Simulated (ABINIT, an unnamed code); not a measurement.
# PbI2 (P-3m1): G0W0 with ABINIT, start to end, part 2 of 3

Aim: the G0W0 gap of PbI2 (P-3m1) on PBE, step by step.

ABINIT 10.8.3; PBE and many-body steps on it, plane waves. Known limits of the many-body steps: not at the basis limit; no spin-orbit coupling; coarse k mesh.

So far. Step 2 (Ground state): The gap is direct, at (0.000, 0.000, 0.500).

**3. Bands along the symmetry lines**

Level of this step: DFT, PBE, plane waves, norm-conserving pseudopotentials (ABINIT).

The cheap functional maps the bands first; the places of the edges decide which points the dearer methods must see.

The input, run.abi:

```
acell 3*1.0 Angstrom
rprim 
  4.554999999978 0.000000000005 0.000000000000
  -2.277499999993 3.944745714217 0.000000000000
  0.000000000000 0.000000000000 6.977000000000
ntypat 2
znucl 82 53
natom 3
typat 1 2 2
xred 
  0.000000000000 0.000000000000 0.000000000000
  0.333333333333 0.666666666667 0.265000000000
  0.666666666667 0.333333333333 0.735000000000
pp_dirpath "pseudos"
pseudos "Pb.upf, I.upf"
ecut 34
iscf -2
irdden 1
kptopt 0
nkpt 39
kpt 
  0.00000000 0.00000000 0.00000000
  0.12500000 0.00000000 0.00000000
  0.25000000 0.00000000 0.00000000
  0.37500000 0.00000000 0.00000000
  0.50000000 0.00000000 0.00000000
  0.45833333 0.08333333 0.00000000
  0.41666666 0.16666666 0.00000000
  0.37500000 0.25000000 0.00000000
  0.33333333 0.33333333 0.00000000
  0.25000000 0.25000000 0.00000000
  0.16666666 0.16666666 0.00000000
  0.08333333 0.08333333 0.00000000
  0.00000000 0.00000000 0.00000000
  0.00000000 0.00000000 0.12500000
  0.00000000 0.00000000 0.25000000
  0.00000000 0.00000000 0.37500000
  0.00000000 0.00000000 0.50000000
  0.12500000 0.00000000 0.50000000
  0.25000000 0.00000000 0.50000000
  0.37500000 0.00000000 0.50000000
  0.50000000 0.00000000 0.50000000
  0.45833333 0.08333333 0.50000000
  0.41666666 0.16666666 0.50000000
  0.37500000 0.25000000 0.50000000
  0.33333333 0.33333333 0.50000000
  0.25000000 0.25000000 0.50000000
  0.16666666 0.16666666 0.50000000
  0.08333333 0.08333333 0.50000000
  0.00000000 0.00000000 0.50000000
  0.50000000 0.00000000 0.50000000
  0.50000000 0.00000000 0.37500000
  0.50000000 0.00000000 0.25000000
  0.50000000 0.00000000 0.12500000
  0.50000000 -0.00000000 0.00000000
  0.33333333 0.33333333 0.50000000
  0.33333333 0.33333333 0.37500000
  0.33333333 0.33333333 0.25000000
  0.33333333 0.33333333 0.12500000
  0.33333333 0.33333333 0.00000000
istwfk *1
nband 43
nbdbuf 2
tolwfr 1e-08
nstep 40
prtwf 0
prtvol 0
indata_prefix "in"
outdata_prefix "out"
tmpdata_prefix "tmp"
```

Launch:

```sh
$ OMP_NUM_THREADS=1 mpirun -n 16 abinit run.abi > log
```

Numbers of over 12 decimals in the logs are rounded to 6 here.

Log:

```text
.Version 10.8.3 of ABINIT. v10.8.2 released Aug 2026.

 Symmetries : space group P-3 m 1 (#164); Bravais hP (primitive hexag.)
[... echo of the input left out ...]
== DATASET  1 ==================================================================
-   mpi_nproc: 16, omp_nthreads: 1 (-1 if OMP is not activated)
-    --> not optimal distribution: autoparal keyword recommended in input file <--

--- !DatasetInfo
iteration_state: {dtset: 1, }
dimensions: {natom: 3, nkpt: 39, mband: 43, nsppol: 1, nspinor: 1, nspden: 1, mpw: 8051, }
cutoff_energies: {ecut:  34.0, pawecutdg:  -1.0, }
electrons: {nelect:   7.20000000E+01, charge:   0.00000000E+00, occopt:   1.00000000E+00, tsmear:   1.00000000E-02, }

 Real(R)+Recip(G) space primitive vectors, cartesian coordinates (Bohr,Bohr^-1):
 R(1)=  8.6077025  0.0000000  0.0000000  G(1)=  0.1161750  0.0670737  0.0000000
 R(2)= -4.3038513  7.4544890  0.0000000  G(2)=  0.0000000  0.1341474  0.0000000
 R(3)=  0.0000000  0.0000000 13.1846192  G(3)=  0.0000000  0.0000000  0.0758460
 Unit cell volume ucvol=  8.4600459E+02 bohr^3
 Angles (23,13,12)=  9.00000000E+01  9.00000000E+01  1.20000000E+02 degrees

 getcut: wavevector=  0.0000  0.0000  0.0000  ngfft=  48  48  72
         ecut(hartree)=     34.000   => boxcut(ratio)=   2.08046

--- Pseudopotential description ------------------------------------------------
- Pb Generated using ONCVPSP code by D. R. Hamann
- 82.00000  22.00000  220131                  znucl, zion, pspdat
12 -101130 3 -1 1692                          pspcod,pspxc,lmax,lloc,mmax
     nproj     2     2     2     1
  pspatm : epsatm=   27.21822286
         --- l  ekb(1:nproj) -->
             0   15.655587    1.914583
             1    7.187683    1.168328
             2    3.424574    0.432546
             3    9.337611
 pspatm: atomic psp has been read  and splines computed

- I Generated using ONCVPSP code by D. R. Hamann
- 53.00000  25.00000  220131                  znucl, zion, pspdat
12 -101130 3 -1 1188                          pspcod,pspxc,lmax,lloc,mmax
     nproj     2     2     2     2
  pspatm : epsatm=   25.72445091
         --- l  ekb(1:nproj) -->
[...]
pspatm: atomic psp has been read  and splines computed

--------------------------------------------------------------------------------

================================================================================
 prteigrs : about to open file out_EIG
 Non-SCF case, kpt    1 (  0.00000  0.00000  0.00000), residuals and eigenvalues=
  8.42E-09  7.66E-09  6.80E-09  2.51E-09  5.58E-09  3.16E-09  7.14E-09  3.06E-09
  5.77E-09  5.05E-09  3.40E-09  6.49E-09  7.05E-09  3.28E-09  4.11E-09  2.04E-09
  3.14E-09  1.74E-09  3.01E-09  6.95E-09  1.51E-09  8.29E-09  6.05E-09  8.35E-09
[...]
-6.2912E+00 -6.2912E+00 -4.9634E+00 -4.3330E+00 -4.3329E+00 -4.3326E+00
 -4.3326E+00 -4.3326E+00 -4.3326E+00 -2.8208E+00 -2.8205E+00 -2.8205E+00
[...]
4.4206E-01
 Non-SCF case, kpt    3 (  0.25000  0.00000  0.00000), residuals and eigenvalues=
[...]
4.5211E-01
[...]
Non-SCF case, kpt   38 (  0.33333  0.33333  0.12500), residuals and eigenvalues=
[...]
4.8591E-01
 Non-SCF case, kpt   39 (  0.33333  0.33333  0.00000), residuals and eigenvalues=
[...]
5.3366E-02  5.3366E-02  6.0823E-02  8.6484E-02  8.6484E-02  1.2056E-01
  3.0447E-01  3.0447E-01  3.1484E-01  3.8341E-01  4.1125E-01  4.1125E-01
  4.8422E-01

--- !ResultsGS
iteration_state: {dtset: 1, }
comment   : Summary of ground state results
lattice_vectors:
- [  8.6077025,   0.0000000,   0.0000000, ]
- [ -4.3038513,   7.4544890,   0.0000000, ]
- [  0.0000000,   0.0000000,  13.1846192, ]
lattice_lengths: [   8.60770,    8.60770,   13.18462, ]
lattice_angles: [ 90.000,  90.000, 120.000, ] # degrees, (23, 13, 12)
lattice_volume:   8.4600459E+02
convergence: {deltae:  0.000E+00, res2:  0.000E+00, residm:  9.955E-09, diffor:  0.000E+00, }
etotal    :  -8.34903202E+02
entropy   :   0.00000000E+00
fermie    :   1.45742009E-01
cartesian_stress_tensor: null
pressure_GPa: null
xred      :
- [  0.0000E+00,   0.0000E+00,   0.0000E+00, Pb]
- [  3.3333E-01,   6.6667E-01,   2.6500E-01,  I]
- [  6.6667E-01,   3.3333E-01,   7.3500E-01,  I]
cartesian_forces: null
force_length_stats: {min: null, max: null, mean: null, }

 Integrated electronic density in atomic spheres:
 ------------------------------------------------
 Atom  Sphere_radius  Integrated_density
[...]
================================================================================

 ----iterations are completed or convergence reached----

 Mean square residual over all n,k,spin=   49.701E-10; max=  99.547E-10
 reduced coordinates (array xred) for    3 atoms
[...]
cartesian coordinates (angstrom) at end:
    1      0.000000     0.000000     0.000000
    2     -2.67e-12     2.629830     1.848905
    3      2.277500     1.314915     5.128095
 length scales=  1.889726125908  1.889726125908  1.889726125908 bohr
              =  1.000000000000  1.000000000000  1.000000000000 angstroms
 prteigrs : about to open file out_EIG
 Eigenvalues (hartree) for nkpt=  39  k points:
 kpt#   1, nband= 43, wtk=  1.00000, kpt=  0.0000  0.0000  0.0000 (reduced coord)
[...]
kpt#   2, nband= 43, wtk=  1.00000, kpt=  0.1250  0.0000  0.0000 (reduced coord)
[...]
kpt#   3, nband= 43, wtk=  1.00000, kpt=  0.2500  0.0000  0.0000 (reduced coord)
[...]
kpt#  38, nband= 43, wtk=  1.00000, kpt=  0.3333  0.3333  0.1250 (reduced coord)
[...]
0.41404    0.41404    0.48591
 kpt#  39, nband= 43, wtk=  1.00000, kpt=  0.3333  0.3333  0.0000 (reduced coord)
[...]
-0.44584   -0.44578   -0.44578   -0.27386   -0.27386   -0.12944    0.05337    0.05337
   0.06082    0.08648    0.08648    0.12056    0.30447    0.30447    0.31484    0.38341
   0.41125    0.41125    0.48422

== END DATASET(S) ==============================================================
================================================================================

 -outvars: echo values of variables after computation  --------
            nband          43
             nkpt          39
          spgroup         164
 [... the other variables as echoed above ...]

 Calculation completed.
```

Hardware: 16 MPI ranks of Arm Neoverse V2, shared host.

Numbers from this step:

| Item | Value |
| --- | --- |
| gap | 2.234 eV |
| k of the valence top | 0, 0, 0.5 |
| k of the conduction bottom | 0, 0, 0.5 |
| least direct gap | 2.234 eV |

The gap is 2.234 eV, as in the run before at this level.

The electronic bands at the labelled points (eV, zero at the top of the highest filled band):

```tsv
point	band 33	band 34	band 35	band 36	band 37	band 38	band 39	band 40
Γ	-1.02	-0.93	-0.93	-0.71	2.48	3.38	3.38	6.42
halfway	-1.71	-0.76	-0.72	-0.23	2.85	3.65	3.76	5.90
M	-2.08	-1.56	-0.77	-0.38	2.89	3.72	4.76	5.13
halfway	-2.29	-1.50	-1.29	-0.50	3.61	3.98	4.70	5.60
K	-2.31	-1.61	-1.61	-0.69	4.32	4.32	4.60	6.47
halfway	-1.37	-1.30	-0.73	-0.27	3.35	3.54	3.87	6.19
Γ	-1.02	-0.93	-0.93	-0.71	2.48	3.38	3.38	6.42
halfway	-1.11	-0.82	-0.82	-0.27	2.36	3.29	3.29	6.56
A	-1.15	-0.75	-0.75	0.00	2.23	3.20	3.20	6.47
halfway	-1.54	-1.34	-0.97	-0.44	3.17	3.79	4.03	6.12
L	-1.73	-1.34	-1.14	-0.66	3.25	3.77	4.17	5.86
halfway	-2.19	-0.92	-0.84	-0.38	3.39	3.71	3.99	6.40
H	-2.66	-0.77	-0.77	-0.08	3.39	3.39	4.19	7.10
halfway	-1.76	-1.18	-1.07	-0.21	3.20	3.90	4.07	6.21
A	-1.15	-0.75	-0.75	0.00	2.23	3.20	3.20	6.47
jump to L	-1.73	-1.34	-1.14	-0.66	3.25	3.77	4.17	5.86
halfway	-1.99	-1.12	-0.94	-0.73	3.12	3.94	4.19	5.47
M	-2.08	-1.56	-0.77	-0.38	2.89	3.72	4.76	5.13
jump to H	-2.66	-0.77	-0.77	-0.08	3.39	3.39	4.19	7.10
halfway	-2.50	-1.15	-1.15	-0.37	3.84	3.84	4.40	6.70
K	-2.31	-1.61	-1.61	-0.69	4.32	4.32	4.60	6.47
```

**4. Empty states on the mesh, 3×3×2 mesh, 728 bands**

The sums over transitions need many empty states on a uniform mesh; this step solves for them.

The input, run.abi:

```
acell 3*1.0 Angstrom
rprim 
  4.554999999978 0.000000000005 0.000000000000
  -2.277499999993 3.944745714217 0.000000000000
  0.000000000000 0.000000000000 6.977000000000
ntypat 2
znucl 82 53
natom 3
typat 1 2 2
xred 
  0.000000000000 0.000000000000 0.000000000000
  0.333333333333 0.666666666667 0.265000000000
  0.666666666667 0.333333333333 0.735000000000
pp_dirpath "pseudos"
pseudos "Pb.upf, I.upf"
ecut 34
ngkpt 3 3 2
nshiftk 1
shiftk 0 0 0
kptopt 1
chksymbreak 0
iscf -2
irdden 1
istwfk *1
nband 728
nbdbuf 66
tolwfr 1e-09
nstep 60
prtvol 0
indata_prefix "in"
outdata_prefix "out"
tmpdata_prefix "tmp"
```

Launch:

```sh
$ OMP_NUM_THREADS=2 mpirun -n 6 abinit run.abi > log
```

Log:

```text
.Version 10.8.3 of ABINIT. v10.8.2 released Aug 2026.

 Symmetries : space group P-3 m 1 (#164); Bravais hP (primitive hexag.)
[... echo of the input left out ...]
== DATASET  1 ==================================================================
-   mpi_nproc: 6, omp_nthreads: 2 (-1 if OMP is not activated)

--- !DatasetInfo
iteration_state: {dtset: 1, }
dimensions: {natom: 3, nkpt: 6, mband: 728, nsppol: 1, nspinor: 1, nspden: 1, mpw: 8051, }
cutoff_energies: {ecut:  34.0, pawecutdg:  -1.0, }
electrons: {nelect:   7.20000000E+01, charge:   0.00000000E+00, occopt:   1.00000000E+00, tsmear:   1.00000000E-02, }

 Real(R)+Recip(G) space primitive vectors, cartesian coordinates (Bohr,Bohr^-1):
 R(1)=  8.6077025  0.0000000  0.0000000  G(1)=  0.1161750  0.0670737  0.0000000
 R(2)= -4.3038513  7.4544890  0.0000000  G(2)=  0.0000000  0.1341474  0.0000000
 R(3)=  0.0000000  0.0000000 13.1846192  G(3)=  0.0000000  0.0000000  0.0758460
 Unit cell volume ucvol=  8.4600459E+02 bohr^3
 Angles (23,13,12)=  9.00000000E+01  9.00000000E+01  1.20000000E+02 degrees

 getcut: wavevector=  0.0000  0.0000  0.0000  ngfft=  48  48  72
         ecut(hartree)=     34.000   => boxcut(ratio)=   2.08046

--- Pseudopotential description ------------------------------------------------
- Pb Generated using ONCVPSP code by D. R. Hamann
- 82.00000  22.00000  220131                  znucl, zion, pspdat
12 -101130 3 -1 1692                          pspcod,pspxc,lmax,lloc,mmax
     nproj     2     2     2     1
  pspatm : epsatm=   27.21822286
         --- l  ekb(1:nproj) -->
             0   15.655587    1.914583
             1    7.187683    1.168328
             2    3.424574    0.432546
             3    9.337611
 pspatm: atomic psp has been read  and splines computed

- I Generated using ONCVPSP code by D. R. Hamann
- 53.00000  25.00000  220131                  znucl, zion, pspdat
12 -101130 3 -1 1188                          pspcod,pspxc,lmax,lloc,mmax
     nproj     2     2     2     2
  pspatm : epsatm=   25.72445091
         --- l  ekb(1:nproj) -->
[...]
pspatm: atomic psp has been read  and splines computed

--------------------------------------------------------------------------------

================================================================================
 prteigrs : about to open file out_EIG
 Non-SCF case, kpt    1 (  0.00000  0.00000  0.00000), residuals and eigenvalues=
  2.82E-10  2.69E-10  3.10E-10  4.49E-10  6.02E-10  5.17E-10  3.85E-10  4.25E-10
  4.24E-10  1.99E-10  1.66E-10  1.68E-10  4.32E-11  7.66E-11  6.51E-10  7.23E-10
  9.75E-10  2.09E-10  4.49E-10  8.66E-10  1.55E-10  7.10E-10  5.07E-11  8.39E-11
[...]
-6.2912E+00 -6.2912E+00 -4.9634E+00 -4.3330E+00 -4.3329E+00 -4.3326E+00
 -4.3326E+00 -4.3326E+00 -4.3326E+00 -2.8208E+00 -2.8205E+00 -2.8205E+00
 -1.4621E+00 -1.4620E+00 -1.4620E+00 -1.4608E+00 -1.4608E+00 -1.4605E+00
[...]
6.4418E+00  6.4510E+00  6.4599E+00  6.4599E+00  6.4671E+00  6.4672E+00
  6.4840E+00  6.5517E+00  6.5554E+00  6.5570E+00  6.5636E+00  6.5653E+00
  6.5693E+00  6.5809E+00
 prteigrs : prtvol=0 or 1, do not print more k-points.

--- !ResultsGS
iteration_state: {dtset: 1, }
comment   : Summary of ground state results
lattice_vectors:
- [  8.6077025,   0.0000000,   0.0000000, ]
- [ -4.3038513,   7.4544890,   0.0000000, ]
- [  0.0000000,   0.0000000,  13.1846192, ]
lattice_lengths: [   8.60770,    8.60770,   13.18462, ]
lattice_angles: [ 90.000,  90.000, 120.000, ] # degrees, (23, 13, 12)
lattice_volume:   8.4600459E+02
convergence: {deltae:  0.000E+00, res2:  0.000E+00, residm:  9.954E-10, diffor:  0.000E+00, }
etotal    :  -8.34903202E+02
entropy   :   0.00000000E+00
fermie    :   1.45742009E-01
cartesian_stress_tensor: null
pressure_GPa: null
xred      :
- [  0.0000E+00,   0.0000E+00,   0.0000E+00, Pb]
- [  3.3333E-01,   6.6667E-01,   2.6500E-01,  I]
- [  6.6667E-01,   3.3333E-01,   7.3500E-01,  I]
cartesian_forces: null
force_length_stats: {min: null, max: null, mean: null, }

 Integrated electronic density in atomic spheres:
 ------------------------------------------------
 Atom  Sphere_radius  Integrated_density
[...]
================================================================================

 ----iterations are completed or convergence reached----

 Mean square residual over all n,k,spin=   35.341E-11; max=  99.537E-11
 reduced coordinates (array xred) for    3 atoms
[...]
0.333333333333      0.666666666667      0.265000000000
       0.666666666667      0.333333333333      0.735000000000

 cartesian coordinates (angstrom) at end:
    1      0.000000     0.000000     0.000000
    2     -2.67e-12     2.629830     1.848905
    3      2.277500     1.314915     5.128095
 length scales=  1.889726125908  1.889726125908  1.889726125908 bohr
              =  1.000000000000  1.000000000000  1.000000000000 angstroms
 prteigrs : about to open file out_EIG
 Eigenvalues (hartree) for nkpt=   6  k points:
 kpt#   1, nband=728, wtk=  0.05556, kpt=  0.0000  0.0000  0.0000 (reduced coord)
[...]
6.43866    6.43866    6.44185    6.45098    6.45990    6.45994    6.46713    6.46721
   6.48401    6.55165    6.55542    6.55702    6.56356    6.56532    6.56930    6.58092
 prteigrs : prtvol=0 or 1, do not print more k-points.

== END DATASET(S) ==============================================================
================================================================================

 -outvars: echo values of variables after computation  --------
            nband         728
             nkpt           6
          spgroup         164
 [... the other variables as echoed above ...]

 Calculation completed.
```

This step gave:

```
gap                                                           : 2.234 eV
k of the valence top                                          : 0, 0, 0.5
k of the conduction bottom                                    : 0, 0, 0.5
least direct gap                                              : 2.234 eV
k points computed                                             : 6
lowest point of the top converged band, above the valence top : 159.3616 eV
```

On this mesh the gap is 2.234 eV.

**5. Screening, 3×3×2 mesh, 662 bands, screening to 272.1 eV**

The RPA dielectric matrix is built and inverted for each q.

This step: RPA screening on PBE, plane waves, norm-conserving pseudopotentials.

run.abi: that of step 4 with these lines changed.

```diff
@@ -21,10 +21,11 @@
 chksymbreak 0
-iscf -2
-irdden 1
 istwfk *1
-nband 728
-nbdbuf 66
-tolwfr 1e-09
-nstep 60
-prtvol 0
+occopt 1
+irdwfk 1
+optdriver 3
+nband 662
+ecuteps 10
+inclvkb 2
+awtr 1
+symchi 1
 indata_prefix "in"
```

Launch:

```sh
$ OMP_NUM_THREADS=1 mpirun -n 16 abinit run.abi > log
```

Log:

```text
.Version 10.8.3 of ABINIT. v10.8.2 released Aug 2026.

 Symmetries : space group P-3 m 1 (#164); Bravais hP (primitive hexag.)
[... echo of the input left out ...]
== DATASET  1 ==================================================================
-   mpi_nproc: 16, omp_nthreads: 1 (-1 if OMP is not activated)

--- !DatasetInfo
iteration_state: {dtset: 1, }
dimensions: {natom: 3, nkpt: 6, mband: 662, nsppol: 1, nspinor: 1, nspden: 1, mpw: 8051, }
cutoff_energies: {ecut:  34.0, pawecutdg:  -1.0, }
electrons: {nelect:   7.20000000E+01, charge:   0.00000000E+00, occopt:   1.00000000E+00, tsmear:   1.00000000E-02, }

 SCREENING: Calculation of the susceptibility and dielectric matrices

 Based on a program developped by R.W. Godby, V. Olevano, G. Onida, and L. Reining.
 Incorporated in ABINIT by V. Olevano, G.-M. Rignanese, and M. Torrent.
.Using double precision arithmetic ; gwpc =  8

[... cell and pseudopotentials left out ...]
--------------------------------------------------------------------------------

 ==== K-mesh for the wavefunctions ====
 Number of points in the irreducible wedge :     6
[... list of points left out ...]
 Together with 12 symmetry operations and time-reversal symmetry
 yields    18 points in the full Brillouin Zone.

 ==== Q-mesh for the screening function ====
 Number of points in the irreducible wedge :     6
[... list of points left out ...]
 Together with 12 symmetry operations and time-reversal symmetry
 yields    18 points in the full Brillouin Zone.

 setmesh: FFT mesh size selected  =    32x   32x   54
          total number of points  =        55296

 vcoul_init : cutoff-mode = AUXILIARY_FUNCTION
 q-points for optical limit:   1
     1)      0.000010    0.000020    0.000030

- screening: taking advantage of time-reversal symmetry
- Maximum band index for partially occupied states nbvw = 36
- Remaining bands to be divided among processors   nbcw = 626
- Number of bands treated by each node ~39

 Number of electrons calculated from density =   72.0000; Expected =   72.0000
 average of density, n =  0.085106
 r_s =    1.4103
 omega_plasma =   28.1407 [eV]

 calculating chi0 at frequencies [eV] :
  1    0.000000E+00    0.000000E+00
  2    0.000000E+00    2.814074E+01

--------------------------------------------------------------------------------
  q-point number  1        q = ( 0.000000, 0.000000, 0.000000) [r.l.u.]
--------------------------------------------------------------------------------
[... chi0 elements left out ...]
 For q-point:  0.000010 0.000020 0.000030
  dielectric constant =   6.0890
  dielectric constant without local fields =   7.5607

  Average fulfillment of the sum rule on Im[epsilon] for q-point    1 :     82.99  [%]
[... wings left out ...]
  q-point number  2        q = ( 0.333333, 0.000000, 0.000000) [r.l.u.]
--------------------------------------------------------------------------------
[... chi0 elements left out ...]
  Average fulfillment of the sum rule on Im[epsilon] for q-point    2 :     84.86  [%]

 [... 4 further q-points ...]
```

This step gave:

```
ε∞ with local fields, on this mesh, along the program's q direction : 6.089
the same without local fields                                       : 7.561
plasma frequency                                                    : 28.14 eV
plane waves in the screening matrix                                 : 1267
```

Local fields lower ε∞ by 19 %. On a Γ-centred mesh this coarse the value itself is usually too large, while a short band sum pulls it down.

[end of part 2 of 3]

[Paths, hosts, dates, memory and timing lines, banners, echoed tables and standing remarks are left out of the program output.]

[Logs are printed without paths, hosts, clocks, repeated set-up lines and the standing remarks that a program may print on its own settings, such as how far it seeks lower states.]

[Runs of the session that timed out or met a known fault of the program may be left out.]

[Hosts, paths, dates, database ids (printed as entryN), source tags and the programs' standing remarks are cut or masked in the printed files.]

[G0W0 gaps are taken among the corrected bands and points alone; a level outside them can change the order at an edge.]

[Where the unnamed code stands beside ABINIT at settings called matched, ABINIT's density can come from a denser mesh and the files from another edition; pairs whose starting gaps differed by over 0.03 eV were left out, so agreement reads better than it is.]
